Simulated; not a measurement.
## How HfS2 absorbs and reflects light

Aim: the dielectric function of HfS2, and the optical constants that follow from it.

Program: an electronic-structure code. Level of theory: DFT, LDA, plane-wave PAW, default files, scalar-relativistic, independent-particle optical response without local fields. Results are calculated unless marked as measured.

The experiments to compare with:

“Stress-Tuned Optical Transitions in Layered 1T-MX2 (M= Hf, Zr, Sn; X= S, Se) Crystals” (2022, arxiv:2210.12074) quotes from earlier work for HfS2, 1T octahedral layered (bulk crystal): band gap (fundamental indirect gap, quoted from earlier experiment) 1.96 eV [Literature value; other experiments cited in the same table give 1.80 and 1.87 eV.].

## (1) Set-up

The structure is trigonal, space group P-3m1 (No. 164). The conventional cell has a = 3.640 Å, b = 3.640 Å, c = 6.056 Å, α = 90.00°, β = 90.00°, γ = 120.00°. Nearest to Hf lie 6 S at 2.54 Å. S has 3 Hf at 2.54 Å nearest. Farther neighbours and most contacts between anions are not listed.

## (2) Ground state and bands

The self-consistent density comes first; it also tells whether there is a gap, which decides the occupations and the need for a Drude term.

This step: DFT, LDA, plane-wave PAW, default files, scalar-relativistic, ground state.

input.yaml

```yaml
crystal:
  lattice:
    - [3.63966418, 0.0, 0.0]
    - [-1.81983209, 3.1520416411, 0.0]
    - [0.0, 0.0, 6.05556247]
  atoms:
    - { symbol: Hf, position: [0.0, 0.0, 0.0] }
    - { symbol: S, position: [0.3333333333, 0.6666666667, 0.23604795] }
    - { symbol: S, position: [0.6666666667, 0.3333333333, 0.76395205] }
kpoints:
  mp_grid: { grid: [8, 8, 4] }
  band_path:
    path:
      - [[0.0, 0.0, 0.0], [0.5, 0.0, 0.0], [0.33333333, 0.33333333, 0.0], [0.0, 0.0, 0.0], [0.0, 0.0, 0.5], [0.5, 0.0, 0.5], [0.33333333, 0.33333333, 0.5], [0.0, 0.0, 0.5]]
      - [[0.5, 0.0, 0.5], [0.5, 0.0, 0.0]]
      - [[0.33333333, 0.33333333, 0.0], [0.33333333, 0.33333333, 0.5]]
    npoints: 5
scf:
  occupations: { method: fermi_dirac, width: 0.05 }
  n_extra_bands: 7
hamiltonian:
  xc: lda
  pseudopotentials: { kind: paw }
output:
  forces: true
  stress: true
  populations: true
  write_bands: true
```

Command:

```sh
$ dft run input.yaml --threads 4 --pin off --max-ram 8192MiB --backend cpu --events-out ev --progress --plain --runs-dir out
```

Numbers of over 12 decimals in the logs are rounded to 6 here.

Output:

```text
scf.n_extra_bands = 7 over 19 filled bands (N_el = 38.0): the run solves 26 bands
Engine: dft, x86_64-unknown-linux-gnu
Pseudopotentials: kind: paw
Pseudopotential: Hf, paw, valence charge 26, recommended cutoff 420 eV (normal), Hf.paw
Pseudopotential: S, paw, valence charge 6, recommended cutoff 420 eV (normal), S.paw
Functional definition: SPW92
  exchange = slater_x
  correlation = pw_c
Crystal: 3 atoms, lattice volume = 69.472 Å³
Basis set: ecut = 420 eV, 1317 PW (Γ)
Bands: 26, of which v1, the nominal top of the filled ones, is band 19 counted from 1 (18 counted from 0)
Symmetry: 12 space group operations
Space group: P-3m1 (ITA 164), of the structure as read, at distance tolerance 4.1e-5 Å
k-points: 35 of 256
Non-local potential: Hf, projectors of the file, l = 0: 3, l = 1: 2, l = 2: 2, l = 3: 3
Non-local potential: S, projectors of the file, l = 0: 2, l = 1: 2, l = 2: 2
PAW form: soft (Blöchl's): semilocal exchange-correlation on the pseudo side does not see the compensation charge
PAW frozen core: Hf, regenerated for the run's functional, and the local potential with it (the file was generated under x = pbe(κ = 0.804, μ = 0.219515), c = pbe(β = 0.066725))
PAW frozen core: S, regenerated for the run's functional, and the local potential with it (the file was generated under x = pbe(κ = 0.804, μ = 0.219515), c = pbe(β = 0.066725))
PAW one-centre angular grid: Hf, 590 points (default); XC on 64 Gauss nodes
PAW one-centre angular grid: S, 110 points (default); XC on 64 Gauss nodes
Initial density: superposition of atomic densities (neutral atoms: chi_scale 0, normalization atom), corrected by the library's trained network
Initial wavefunctions: pseudopotential atomic-orbital guess
Functional: x = slater, c = lda
SCF iter   1: F=—  HF=-17220.628003 eV  |F-HF|=—  |Δ(HF+E_count)|=         —  Δρ=7.21e-3  dr2=6.36e-2  ethr=1.77e-3  ⟨swp⟩=5.6  Hψ=3932  notcnv=0
preconditioner: auto → Resta (q_TF=auto, 2.467 Å⁻¹)  ε∞=4.5  [insulator: Δε(μ)=0.898 eV  Ē_g=13.128 eV  σ=0.050 eV  W_gap=1.00  n_scr=22 (ndim 8)  ℏωp=24.4 eV  f_vac=0.109  D(μ)=0.00/eV (n_scr^D=0)  ε∞_Penn≈4.5]
SCF iter   2: F=—  HF=-17220.615067 eV  |F-HF|=—  |Δ(HF+E_count)|=   1.29e-2  Δρ=2.96e-3  dr2=3.60e-3  ethr=1.67e-4  ⟨swp⟩=2.3  Hψ=1532  notcnv=0  defer=64
SCF iter   3: F=—  HF=-17220.614070 eV  |F-HF|=—  |Δ(HF+E_count)|=   9.97e-4  Δρ=1.44e-3  dr2=1.09e-3  ethr=9.47e-6  ⟨swp⟩=2.3  Hψ=1321  notcnv=0  defer=64
SCF iter   4: F=—  HF=-17220.613765 eV  |F-HF|=—  |Δ(HF+E_count)|=   3.05e-4  Δρ=6.40e-4  dr2=2.62e-4  ethr=2.86e-6  ⟨swp⟩=2.6  Hψ=1619  notcnv=0  defer=64
SCF iter   5: F=—  HF=-17220.613741 eV  |F-HF|=—  |Δ(HF+E_count)|=   2.41e-5  Δρ=1.19e-4  dr2=1.57e-5  ethr=6.88e-7  ⟨swp⟩=2.3  Hψ=1368  notcnv=0  defer=64
SCF iter   6: F=—  HF=-17220.613748 eV  |F-HF|=—  |Δ(HF+E_count)|=   6.98e-6  Δρ=2.96e-5  dr2=9.25e-7  ethr=4.13e-8  ⟨swp⟩=2.1  Hψ=1398  notcnv=0  defer=64
SCF iter   7: F=-17220.613748 eV  HF=-17220.613748 eV  |F-HF|=9.61e-9  |Δ(HF+E_count)|=   4.26e-7  Δρ=6.06e-6  dr2=3.79e-8  ethr=2.63e-10  ⟨swp⟩=9.6  Hψ=4344  notcnv=0
SCF 1 converged in 7 iterations: F = -17220.613748 eV  dr2 = 3.79e-8
  greatest PAW one-centre occupation: 0.998 electrons in one spin orbital (limit 2), on the Hf atom at site 0 (counted from 0), in its partial waves of l = 3
NSCF: frozen V_eff on 48 k-points
SCF converged after 7 iterations
Free energy (F): -17220.613748 eV
Harris-Foulkes:  -17220.613748 eV  (|F-HF|=9.61e-9)
Internal energy: -17220.613746 eV  (E = F + TS)
E sigma→0 (E₀):  -17220.613747 eV
Entropy (-TS):   -0.000002 eV (-0.001 meV/atom)
Fermi energy:    8.717558 eV
--- Per-component energies (eV) ---
  E_band       = -239.875456
  E_kinetic    = 634.786004
  E_local      = -8487.204704  (includes V_loc(G=0)·N_el)
  E_nonlocal   = -1173.499617
  E_hartree    = 3910.516784
  E_xc         = -489.249154
  E_vxc        = -441.000740  (∫ρ·V_xc dr)
  E_paw        = -7822.422265  (= ΣΔE_a)
  E_vpaw       = 1406.007139  (= ΣTr[D̂ρ^β])
  E_aug_tail   = 0.000002  (compensation charges beyond the density's cutoff)
  E_ewald      = -3796.304433
  E_core_change = 2.763638  (= ΣΔE_core)
  E_smearing   = -0.000002  (= −TS)
  E_closure    = 0.000000  (closes the sum)
  Σ components = -17220.613748   (vs F -17220.613748, Δ=0.00e0)
--- Forces (eV/Å), atoms counted from 1 ---
  atom   1  Hf     0.00000000     0.00000000     0.00000000
  atom   2  S      0.00000000    -0.00000000    -0.21229053
  atom   3  S      0.00000000     0.00000000     0.21229053
  max |Σ_I F_I| component: 3.70e-17 eV/Å
--- Stress (GPa, compression-positive) ---
       -4.499077       0.000000       0.000000
        0.000000      -4.499077       0.000000
        0.000000       0.000000      -2.774659
  P = ⅓ Tr σ = -3.9243 GPa (-39.243 kbar)
--- Band table (eV; the first three rows and the last of 35) ---
  k-point 0: bands = [... 15 lower, 5.3974, 8.1307, 8.1667, 8.1667, 10.0461, 10.0461, 10.7132, 13.3781, ... 3 higher]
  k-point 1: bands = [... 15 lower, 5.4103, 7.3459, 8.1205, 8.1205, 10.0309, 10.0309, 10.8918, 13.8370, ... 3 higher]
  k-point 2: bands = [... 15 lower, 5.4234, 6.5146, 8.0750, 8.0750, 10.0155, 10.0155, 10.9723, 14.0059, ... 3 higher]
  k-point 34: bands = [... 15 lower, 5.0641, 5.9652, 6.3459, 6.6781, 10.5231, 11.5135, 11.7352, 13.8027, ... 3 higher]
--- Löwdin populations: 3 sites ---
  site symbol       q [e]
     0     Hf     25.2983
     1      S      6.2801
     2      S      6.2801
  spilling = 0.003726 (of n_electrons = 38.000000)
```

Wall time 3.5 s (4 threads of Intel Xeon at 2.50GHz (Skylake/Cascade Lake), shared host); peak memory 0.42 GiB; 11 s of CPU time.

Read-outs, printed or worked out from the files:

* free energy: -17220.6137 eV
* Fermi energy: 8.718 eV
* gap by band count: 1.021 eV
* electrons: 38
* symmetry operations: 12
* pressure: -3.924 GPa
* volume: 69.47 Å³
* gap on the path: 1.017 eV
* least direct gap on the path: 1.828 eV

There is a gap, 1.02 eV on the path, so no carriers' term is needed. The cell is left with a pressure of -3.9 GPa and forces up to 0.21 eV/Å, as it stands unrelaxed at this level.

Electronic bands along the path, in eV, zero at the Fermi level; v1 is the highest filled band, c1 the lowest empty one:

```tsv
point	v4	v3	v2	v1	c1	c2	c3	c4
Γ	-3.32	-0.59	-0.55	-0.55	1.33	1.33	2.00	4.66
0.60 of the way	-3.53	-2.99	-1.66	-1.24	0.89	2.82	3.09	5.12
M	-3.00	-2.97	-2.31	-1.76	0.65	3.35	3.35	5.62
0.40 of the way	-2.94	-2.83	-2.50	-2.17	1.31	3.15	3.22	5.15
K	-4.03	-2.58	-2.58	-2.17	1.91	3.07	3.07	5.04
0.40 of the way	-3.60	-2.98	-2.45	-1.33	1.66	2.39	3.49	4.29
Γ	-3.32	-0.59	-0.55	-0.55	1.33	1.33	2.00	4.66
0.40 of the way	-3.31	-1.14	-0.58	-0.58	1.32	1.32	2.13	5.07
A	-3.29	-2.20	-0.64	-0.64	1.30	1.30	2.25	5.29
0.60 of the way	-3.03	-2.79	-1.60	-1.33	0.77	2.88	3.23	4.70
L	-3.11	-2.85	-1.58	-1.43	0.50	3.34	3.39	5.11
0.40 of the way	-3.00	-2.92	-2.21	-1.61	1.06	3.21	3.23	4.98
H	-4.18	-2.59	-2.30	-2.30	2.08	2.76	2.76	5.58
0.60 of the way	-3.17	-2.44	-1.85	-1.25	1.71	1.77	3.35	4.34
A	-3.29	-2.20	-0.64	-0.64	1.30	1.30	2.25	5.29
jump to L	-3.11	-2.85	-1.58	-1.43	0.50	3.34	3.39	5.11
0.60 of the way	-3.05	-2.90	-1.98	-1.70	0.62	3.35	3.36	5.25
M	-3.00	-2.97	-2.31	-1.76	0.65	3.35	3.35	5.62
jump to K	-4.03	-2.58	-2.58	-2.17	1.91	3.07	3.07	5.04
0.60 of the way	-4.13	-2.44	-2.40	-2.40	2.02	2.86	2.86	5.38
H	-4.18	-2.59	-2.30	-2.30	2.08	2.76	2.76	5.58
```

## (3) Spectrum

With the density converged, the vertical transitions are summed over the zone.

This step: DFT, LDA, plane-wave PAW, default files, scalar-relativistic, independent-particle optical response without local fields.

input.yaml, the sections that differ from step 2:

```yaml
kpoints:
  mp_grid: { grid: [8, 8, 4] }
scf:
  occupations: { method: fixed }
output:
  optics:
    e_range: [0, 14]
    de: 0.05
    sigma: 0.1
    nscf_kmesh: { grid: [9, 9, 4] }
    bands: { spectra_wanted_up_to: 14 }
# crystal, hamiltonian: as in step 2
```

Output:

```text
[...]
Crystal: 3 atoms, lattice volume = 69.472 Å³
Basis set: ecut = 420 eV, 1317 PW (Γ)
Bands: 23, of which v1, the nominal top of the filled ones, is band 19 counted from 1 (18 counted from 0)
[... 1 set-up line as in the run before ...]
[...]
k-points: 35 of 256
[...]
SCF iter   1: F=—  HF=-17220.627997 eV  |F-HF|=—  |Δ(HF+E_count)|=         —  Δρ=7.25e-3  dr2=6.46e-2  ethr=1.77e-3  ⟨swp⟩=4.9  Hψ=3039  notcnv=0  defer=67
[...]
SCF iter  11: F=-17220.613748 eV  HF=-17220.613748 eV  |F-HF|=0.00e0  |Δ(HF+E_count)|=  3.64e-12  Δρ=2.31e-8  dr2=5.92e-13  ethr=1.00e-12  ⟨swp⟩=4.1  Hψ=2301  notcnv=0
SCF 1 converged in 11 iterations: F = -17220.613748 eV  dr2 = 5.92e-13
[...]
NSCF: frozen V_eff on 43 k-points
[...]
output.optics: what the bands over the 42 summed would add to eps1, eps2 and the energy-loss function is held between a lower and an upper bound (6 Lanczos steps). eps1, eps2 and their loss function (loss_summed_bands) are given on every row as the summed bands alone make them. Along an axis, on a row where the two bounds hold the loss function to about 1 % of the greater of itself and 0.5 % of |1/eps|, its cell (loss_completed) is given, with the completed eps1 and eps2 that it is formed of (a cell that is left empty reads nan in the table and null in the record). The two bounds hold it so along every axis on all 281 rows up to 14.000 eV. [rest of the remark cut]
SCF converged after 11 iterations
Free energy (F): -17220.613748 eV
[...]
Internal energy: -17220.613748 eV  (E = F + TS)
E sigma→0 (E₀):  -17220.613748 eV
Fermi energy:    8.193226 eV
[...]
--- Band table (eV; the first three rows and the last of 35) ---
  k-point 0: bands = [... 15 lower, 5.3974, 8.1307, 8.1667, 8.1667, 10.0460, 10.0460, 10.7131, 13.3781]
  k-point 1: bands = [... 15 lower, 5.4102, 7.3459, 8.1205, 8.1205, 10.0308, 10.0308, 10.8918, 13.8369]
  k-point 2: bands = [... 15 lower, 5.4234, 6.5146, 8.0750, 8.0750, 10.0154, 10.0154, 10.9723, 14.0059]
  k-point 34: bands = [... 15 lower, 5.0640, 5.9652, 6.3459, 6.6781, 10.5231, 11.5135, 11.7352, 13.8027]
```

It took 77 s on 4 threads; peak memory 0.94 GiB.

Numbers from this step:

| Quantity | Value |
| --- | --- |
| electronic dielectric constant ε∞, mean over x, y and z (by symmetry where fewer were run) | 10.13 |
| absorption onset, first axis (α over 10⁴ cm⁻¹, or the direct gap if that lies higher) | 1.827 eV |
| main peak of Im epsilon, first axis | 2.475 eV |
| photocurrent from vertical transitions in a film 500 nm thick on a perfect mirror (two passes), AM1.5G, no front reflection, all carriers collected | 18.90 mA/cm² |
| least direct gap on the mesh | 1.827 eV |
| bands summed | 42 |
| spectra valid up to | 20.03 eV |
| program's estimate of the k-sum error in Im epsilon | 0.11 % |
| electrons in the f-sum | 21.21 |

Im ε against photon energy; read off at these points:

```tsv
photon energy (eV)	E ∥ x or y	E ∥ z
1.500	9.8e-5	2.7e-4
1.750	0.554	1.28
2.000	8.28	6.11
2.050	9.79	6.17
2.250	18.6	5.23
2.450	30.8	4.31
2.500	30.8	4.19
2.750	15.5	4.59
3.000	8.80	4.04
3.250	5.46	3.48
3.500	3.71	3.59
3.750	3.08	3.91
4.000	3.15	3.59
4.250	4.08	3.14
4.500	5.68	2.89
4.750	4.32	3.81
5.000	7.33	4.80
5.250	8.78	5.93
5.500	10.4	6.79
5.750	8.98	8.13
6.000	10.1	8.40
6.100	10.9	8.10
6.250	9.74	7.35
6.500	9.15	6.82
6.750	8.23	7.16
7.000	7.50	7.47
7.250	6.28	7.59
7.500	4.90	7.51
7.750	4.40	6.77
8.000	5.31	7.93
8.250	4.92	7.62
8.450	4.51	8.98
8.500	4.36	8.89
8.750	3.76	8.00
9.000	3.70	6.47
9.250	3.62	4.88
9.500	3.69	4.43
9.750	3.82	2.99
10.000	3.50	2.26
10.250	2.86	2.35
10.500	2.48	2.20
10.750	2.09	2.20
11.000	1.68	2.06
11.250	1.61	1.90
11.500	1.81	1.77
11.750	1.87	1.58
12.000	1.89	1.84
12.250	2.19	2.14
12.500	1.88	2.07
12.750	2.11	2.35
13.000	2.01	2.25
13.250	2.06	2.42
13.500	1.84	3.18
13.750	1.78	2.54
14.000	1.68	1.81
```

Table of Re ε by photon energy:

```tsv
photon energy (eV)	E ∥ x or y	E ∥ z
0.0	11.4	7.58
0.5	11.7	7.71
1.0	12.7	8.16
1.5	15.5	9.51
2.0	24.0	10.2
2.5	6.61	6.89
3.0	-2.92	5.81
3.5	1.15	6.15
4.0	4.65	5.69
4.5	5.20	6.66
5.0	7.85	7.84
5.5	4.93	7.38
6.0	3.26	4.34
6.5	-0.294	3.42
7.0	-2.02	2.71
7.5	-1.72	1.64
8.0	-0.512	1.38
8.5	-1.59	-0.640
9.0	-1.13	-3.79
9.5	-0.924	-3.31
10.0	-1.60	-2.03
10.5	-1.59	-1.29
11.0	-1.17	-1.08
11.5	-0.406	-0.701
12.0	-0.208	0.0388
12.5	-0.423	-0.00145
13.0	-0.497	-0.185
13.5	-0.769	-0.825
14.0	-0.839	-1.46
```

Reflectivity at normal incidence against photon energy; read off at these points:

```tsv
photon energy (eV)	E ∥ x or y (%)	E ∥ z (%)
0.000	29.5	21.8
0.250	29.6	21.9
0.500	30.0	22.1
0.750	30.6	22.5
1.000	31.6	23.2
1.250	33.1	24.2
1.500	35.4	26.0
1.750	40.0	30.9
1.900	44.0	32.7
2.000	45.3	31.9
2.250	50.1	27.2
2.500	57.7	24.7
2.650	59.5	25.4
2.750	57.3	24.9
3.000	48.5	22.8
3.250	36.3	21.9
3.500	21.2	22.4
3.750	16.3	22.8
4.000	18.7	21.6
4.250	23.6	21.0
4.500	26.3	22.1
4.750	25.0	25.0
5.000	31.6	27.2
5.250	33.8	28.7
5.500	37.1	30.3
5.750	35.3	32.4
6.000	37.6	33.1
6.250	40.8	31.1
6.500	41.4	29.5
6.750	41.2	30.3
7.000	44.2	31.9
7.250	43.6	32.4
7.500	40.3	33.6
7.750	35.2	31.3
8.000	34.2	35.2
8.250	38.7	34.8
8.500	39.1	41.8
8.550	39.2	42.7
8.750	35.3	43.0
9.000	35.1	51.5
9.250	32.1	46.6
9.500	33.4	51.2
9.750	35.2	55.2
9.800	36.2	55.4
10.000	39.2	48.0
10.250	42.5	42.2
10.500	41.0	38.3
10.750	42.4	34.9
11.000	39.3	35.6
11.250	31.3	32.2
11.500	25.3	30.4
11.750	26.1	24.3
12.000	22.4	18.9
12.250	26.1	22.5
12.350	27.6	22.1
12.500	25.6	20.3
12.750	25.5	22.1
13.000	26.8	23.1
13.250	28.6	20.7
13.500	31.3	31.8
13.750	30.1	37.8
14.000	33.3	43.2
```

Values under 1 per cm are given as 1. Table of absorption coefficient by photon energy:

```tsv
photon energy (eV)	E ∥ x or y (1/cm)	E ∥ z (1/cm)
0.000	1	1
0.500	1	1
1.000	1	1
1.500	1.90	6.67
2.000	1.7e5	1.9e5
2.500	8.9e5	1.9e5
3.000	7.5e5	2.4e5
3.500	4.1e5	2.5e5
4.000	2.8e5	2.9e5
4.500	5.1e5	2.5e5
5.000	6.1e5	4.2e5
5.500	1.0e6	6.4e5
6.000	1.2e6	9.7e5
6.500	1.4e6	9.6e5
7.000	1.6e6	1.1e6
7.500	1.4e6	1.3e6
8.000	1.4e6	1.5e6
8.500	1.5e6	1.9e6
9.000	1.4e6	2.2e6
9.500	1.5e6	2.0e6
10.000	1.7e6	1.6e6
10.500	1.6e6	1.5e6
11.000	1.4e6	1.5e6
11.500	1.2e6	1.3e6
12.000	1.2e6	1.2e6
12.500	1.4e6	1.3e6
13.000	1.5e6	1.5e6
13.500	1.6e6	2.0e6
14.000	1.7e6	2.0e6
```

Table of refractive index n and extinction k by photon energy:

```tsv
photon energy (eV)	n, E ∥ x or y	k, E ∥ x or y	n, E ∥ z	k, E ∥ z
0	3.38	0	2.75	0
1	3.56	0	2.86	0
2	4.97	0.833	3.32	0.921
3	1.78	2.47	2.54	0.796
4	2.27	0.695	2.49	0.721
5	3.05	1.20	2.92	0.822
6	2.64	1.92	2.63	1.60
7	1.70	2.21	2.31	1.62
8	1.55	1.71	2.17	1.83
9	1.17	1.58	1.36	2.38
10	1.06	1.65	0.709	1.59
11	0.662	1.27	0.788	1.30
12	0.919	1.03	0.968	0.948
13	0.886	1.13	1.02	1.11
14	0.720	1.17	0.658	1.37
```

Optical constants at common wavelengths, from n + ik = √ε:

```tsv
wavelength (nm)	n xy	k xy	R (%) xy	1/α xy	n z	k z	R (%) z	1/α z
1550	3.49	0.000	30.8	over 1 mm	2.81	0.000	22.6	over 1 mm
800	4.00	0.000	36.0	407 µm	3.13	0.001	26.6	116 µm
405	1.69	2.301	46.0	14 nm	2.52	0.765	22.3	42 nm
365	1.52	1.412	27.1	21 nm	2.57	0.693	22.3	42 nm
308	2.30	0.692	19.1	35 nm	2.49	0.713	21.5	34 nm
248	3.05	1.200	31.6	16 nm	2.92	0.822	27.2	24 nm
193	2.18	2.139	40.6	7.2 nm	2.35	1.471	29.8	10 nm
```

Rows near the edge hang on the gap, which this functional as a rule makes too small, and phonon-assisted absorption is left out.

At 1064 nm the birefringence n(z) − n(x) is -0.746: the crystal is uniaxial negative at this level.

The f-sum over the summed bands holds 21.2 of the cell's 38 electrons outside the frozen cores, 22 of which lie in bands more than 12 eV below the Fermi level, whose transitions come at higher energies. Up to 14 eV the strength has a mean oscillator energy of 5.1 eV, well above the main peak, so higher transitions carry much of it.

## (4) Outcome

```
gap on the path                                                                                                                                     : 1.02 eV
least direct gap on the path                                                                                                                        : 1.83 eV
electronic dielectric constant ε∞, mean over x, y and z (by symmetry where fewer were run) (independent particles)                                  : 10.1
absorption onset, first axis (α over 10⁴ cm⁻¹, or the direct gap if that lies higher)                                                               : 1.83 eV
main peak of Im epsilon, first axis                                                                                                                 : 2.47 eV
photocurrent from vertical transitions in a film 500 nm thick on a perfect mirror (two passes), AM1.5G, no front reflection, all carriers collected : 18.9 mA/cm²
```

In words: At this level (LDA, independent particles) HfS2 has a mean ε∞ = 10.1 and n = 3.49 at 1550 nm (E ∥ x); absorption sets in near 1.8 eV, and Im ε peaks at 2.5 eV (E ∥ x). The gap is indirect (1.02 eV), so absorption without phonons can begin only at the direct gap of 1.83 eV. Lines 0.1 eV wide carry a tail of absorption under the direct gap, past the threshold already at 1.74 eV. Absorption passes 10⁴ cm⁻¹ from the direct gap on, 1.83 eV, inside the visible range. Distinct maxima of Im ε, read by a parabola through the highest points, lie at 2.47 eV (31), 4.47 eV (5.8), 5.55 eV (11) and 6.10 eV (11) for E ∥ x or y. The f-sum over the summed bands holds 21.2 of the cell's 38 electrons outside the frozen cores, 22 of which lie in bands more than 12 eV below the Fermi level, whose transitions come at higher energies. Up to 14 eV the strength has a mean oscillator energy of 5.1 eV, well above the main peak, so higher transitions carry much of it. At 1064 nm the birefringence n(z) − n(x) is -0.746: the crystal is uniaxial negative at this level. Excitons and phonon-assisted transitions are missing, and so are local fields; LDA gaps are as a rule too small, which pulls the onset down and ε∞ up. In the base run ε includes the program's bounded estimate of what the bands above those summed add. Spin-orbit coupling is left out although heavy atoms are present.

Calculation against experiment:

```
                 quantity  measured              LDA
band gap (least gap) (eV)      1.96  1.02 (-0.94 eV)
```

Measured values from arxiv:2210.12074 (2022).

Verdict: The band gap is off by -0.94 eV. Local and semilocal functionals usually give gaps below the measured ones. Spin-orbit coupling, left out here, can change the gap with such heavy elements. Zero-point and thermal motion shift the measured gap. No cell relaxation is part of this session.

[Logs are printed without paths, hosts, clocks, repeated set-up lines and the standing remarks that a program may print on its own settings, such as how far it seeks lower states.]

[Hosts, paths, dates, database ids (printed as entryN), source tags and the programs' standing remarks are cut or masked in the printed files.]
